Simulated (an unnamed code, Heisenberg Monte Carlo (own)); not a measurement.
## CoRh2O4: checking a spin model with pencil and paper

The couplings of CoRh2O4 come from one DFT run. What ordering temperature do they give in mean field, and can the program's values be reproduced by hand?

Calculated with the unnamed code; PBE with U = 3.5 eV on Co d and U = 2 eV on Rh d; plane-wave spin-polarised DFT, collinear, default PAW files, exchange couplings from one run's states.

**Measured values to reproduce.**

For CoRh2O4, normal spinel (literature sample without inversion), “Tuning magnetic frustration on the diamond lattice of the A-site magnetic spinels CoAl2-xGaxO4: Lattice expansion and site disorder” (2008, arxiv:0811.1386) quotes earlier work: ordering temperature (T_N, literature value) 25 K [literature value quoted in a comparison table].

## 1. The structure

It takes space group Fd-3m (No. 227, cubic). The conventional cell has a = 8.504 Å, b = 8.504 Å, c = 8.504 Å, α = 90.00°, β = 90.00°, γ = 90.00°. Co has 4 O at 1.97 Å nearest. Nearest to Rh lie 6 O at 2.05 Å. O has 1 Co at 1.97 Å and 3 Rh at 2.05 Å nearest. Farther neighbours and most contacts between anions are not listed.

Coordinates:

```cif
data_structure
_symmetry_space_group_name_H-M 'P 1'
_symmetry_Int_Tables_number 1
_cell_length_a 6.0129
_cell_length_b 6.0129
_cell_length_c 6.0129
_cell_angle_alpha 60.000
_cell_angle_beta 60.000
_cell_angle_gamma 60.000
_cell_volume 153.73
loop_
_atom_site_label
_atom_site_type_symbol
_atom_site_fract_x
_atom_site_fract_y
_atom_site_fract_z
_atom_site_occupancy
Co1 Co 0.50000 0.50000 0.50000 1
Co2 Co 0.75000 0.75000 0.75000 1
Rh3 Rh 0.12500 0.12500 0.62500 1
Rh4 Rh 0.12500 0.12500 0.12500 1
Rh5 Rh 0.12500 0.62500 0.12500 1
Rh6 Rh 0.62500 0.12500 0.12500 1
O7 O 0.88386 0.34841 0.88386 1
O8 O 0.88386 0.88386 0.88386 1
O9 O 0.88386 0.88386 0.34841 1
O10 O 0.36614 0.36614 0.90159 1
O11 O 0.36614 0.90159 0.36614 1
O12 O 0.34841 0.88386 0.88386 1
O13 O 0.36614 0.36614 0.36614 1
O14 O 0.90159 0.36614 0.36614 1
```

## 2. The couplings

Input file input.yaml:

```yaml
crystal:
  lattice:
    - [0.0, 4.2517911642, 4.2517911642]
    - [4.2517911642, 0.0, 4.2517911642]
    - [4.2517911642, 4.2517911642, 0.0]
  atoms:
    - { symbol: Co, position: [0.5, 0.5, 0.5], spin: 2.4 }
    - { symbol: Co, position: [0.75, 0.75, 0.75], spin: -2.4 }
    - { symbol: Rh, position: [0.125, 0.125, 0.625] }
    - { symbol: Rh, position: [0.125, 0.125, 0.125] }
    - { symbol: Rh, position: [0.125, 0.625, 0.125] }
    - { symbol: Rh, position: [0.625, 0.125, 0.125] }
    - { symbol: O, position: [0.88386296, 0.34841111, 0.88386296] }
    - { symbol: O, position: [0.88386296, 0.88386296, 0.88386296] }
    - { symbol: O, position: [0.88386296, 0.88386296, 0.34841111] }
    - { symbol: O, position: [0.36613704, 0.36613703, 0.9015889] }
    - { symbol: O, position: [0.36613703, 0.9015889, 0.36613704] }
    - { symbol: O, position: [0.34841111, 0.88386296, 0.88386296] }
    - { symbol: O, position: [0.36613704, 0.36613703, 0.36613704] }
    - { symbol: O, position: [0.9015889, 0.36613704, 0.36613703] }
magnetization:
  spin_polarized: true
kpoints:
  mp_grid: { grid: [6, 6, 6] }
  band_path:
    path:
      - [0.0, 0.0, 0.0]
      - [-0.5, -0.5, 0.0]
      - [-0.375, -0.375, 0.25]
      - [-0.375, 0.0, 0.375]
      - [0.0, 0.0, 0.0]
      - [0.0, 0.0, 0.5]
      - [-0.5, -0.25, 0.25]
    npoints: 11
hamiltonian:
  xc: pbe
  hubbard:
    sites:
      - { species: Co, l: d, u_eff: 3.5, starting_ns: occupation_matrices }
      - { species: Rh, l: d, u_eff: 2.0, starting_ns: occupation_matrices }
scf:
  occupations: { method: fermi_dirac, width: 0.02 }
  lower_state_search: "off"
output:
  write_bands: true
  eigenstates:
    nscf_kmesh: { grid: [6, 6, 6] }
    top_band: c150
    exchange_couplings: { magnetic: [{ species: Co }] }
checkpoint:
  read: ground.run
```

Launch:

```sh
> dft run input.yaml --threads 4 --pin off --max-ram 15360MiB --backend cpu --events-out ev --progress --plain --runs-dir out
```

Numbers of over 12 decimals in the logs are rounded to 6 here.

What it wrote:

```text
[...]
k-point 1 ↑: bands = [... 71 lower, 11.8336, 12.2408, 12.2408, 12.2710, 15.0152, 15.0152, 15.0602, 15.7660, ... 14 higher]
  k-point 2 ↑: bands = [... 71 lower, 11.9892, 12.2042, 12.2042, 12.2642, 14.9175, 14.9175, 15.1036, 15.5465, ... 14 higher]
  k-point 15 ↓: bands = [... 71 lower, 12.1899, 12.4010, 12.5238, 12.5383, 14.2212, 14.6960, 14.6987, 14.9565, ... 14 higher]
Occupation matrices written to <dir>
[key lines of the parts left out:]
SCF converged after 14 iterations
Magnetization: 0.0000 μB (75.0000 up, 75.0000 down)
Free energy (F): -40387.524540 eV
Fermi energy:    13.308429 eV
```

The job ended after 9.8 min (4 threads of Arm Neoverse V1, shared host; peak memory 3.4 GiB).

This run about the antiferromagnetic state, at constrained moments, gave the couplings below. The convention is E = −Σ J_ij e_i·e_j over ordered pairs of unit vectors, so every pair counts twice and J > 0 favours parallel moments. The Co atoms that carry the moments see the same couplings, so one of them stands for all; s is +1 for neighbours whose moment is parallel in this state and −1 for opposed ones.

| distance (Å) | neighbours z | s | J (meV) |
| --- | --- | --- | --- |
| 3.68 | 4 | -1 | -0.728 |
| 6.01 | 12 | +1 | 0.0299 |
| 7.05 | 12 | -1 | -0.045 |
| 8.50 | 6 | +1 | 0.075 |

Shells beyond 8.50 Å are left out: from this cut on the running sum stays, over the next shells, within 2.5 % of the sum out to 10.4 Å, so closeness to the program's value is partly built in; the exercise shows the formula.

## 3. The molecular field

Replace the neighbours of one spin by their thermal mean, ⟨e_j⟩ = s_j m ẑ. Since each pair enters the energy twice, the spin feels E = −h e_z with h = 2 J₀ m and J₀ = Σ z s J. A classical unit vector in this field has m = L(h/k_BT), and the Langevin function starts as L(x) ≈ x/3. A solution with m ≠ 0 first appears where 2 J₀/(3 k_BT) = 1.

| distance (Å) | z × s × J | term (meV) | running J₀ (meV) | 2 J₀/3k_B (K) |
| --- | --- | --- | --- | --- |
| 3.68 | 4 × (-1) × (-0.728) | 2.91 | 2.91 | 22.5 |
| 6.01 | 12 × (+1) × (0.0299) | 0.359 | 3.27 | 25.3 |
| 7.05 | 12 × (-1) × (-0.045) | 0.54 | 3.81 | 29.5 |
| 8.50 | 6 × (+1) × (0.075) | 0.450 | 4.26 | 33.0 |

With k_B = 0.08617 meV/K: T = 2 × 4.261 / (3 × 0.08617) = 33.0 K. The program, summing all shells, gives 33.8 K.

## 4. Results

| Quantity | Value |
| --- | --- |
| J₀ from the table | 4.26 meV |
| mean-field temperature by hand | 33.0 K |
| mean-field temperature of the program | 33.8 K |

The table gives J₀ = 4.26 meV and a mean-field temperature of 33.0 K, 2.4 % from the program's value. Summed by distance, the neighbours at 3.68 Å support the order most, with 2.91 meV. Fluctuations lower the estimate: 25.7 K by Tyablikov, 24.5 K by Monte Carlo (own code), smoothed heat-capacity peak and 27.1 K by its susceptibility peak, against 33.8 K in mean field.

What this leaves open: The temperatures are classical; quantum spins would order higher, so which level comes nearest to experiment can rest on a cancellation. On simple test lattices, Monte Carlo cells of this size put the heat-capacity peak about 5 % under the transition. This exercise is set only for crystals whose listed pairs give the program's mean-field value within 4 %, so that agreement is no test of the method. Temperatures are for classical spins of fixed length. The cell is a computed entry of a database, at its computed volume; whether it is the phase that this substance takes at low temperature was not checked, so the results belong to this structure alone. The program's own search for lower states was off in the run that this rests on.

Computed beside measured:

```
                quantity  measured  mean field, by hand      Tyablikov  Monte Carlo (own code), smoothed heat-capacity peak  its susceptibility peak
ordering temperature (K)        25       33.0 (+31.9 %)  25.7 (+2.8 %)                                        24.5 (-2.1 %)            27.1 (+8.4 %)
```

Measured values from arxiv:0811.1386 (2008).

Verdict: For the ordering temperature, of the levels listed nearest comes Monte Carlo (own code), smoothed heat-capacity peak (-2.1 %, good agreement) and farthest mean field, by hand (+31.9 %, a clear miss). No cell relaxation is part of this session.

[Logs and program files are shortened in this print: banners, set-up blocks, solver, clock and traceback lines can be left out without a mark of their own.]

[Logs are printed without paths, hosts, clocks, repeated set-up lines and the standing remarks that a program may print on its own settings, such as how far it seeks lower states.]

[Hosts, paths, dates, database ids (printed as entryN), source tags and the programs' standing remarks are cut or masked in the printed files.]

[Where a cell is said to come from a database of computed structures, the database is the Materials Project.]
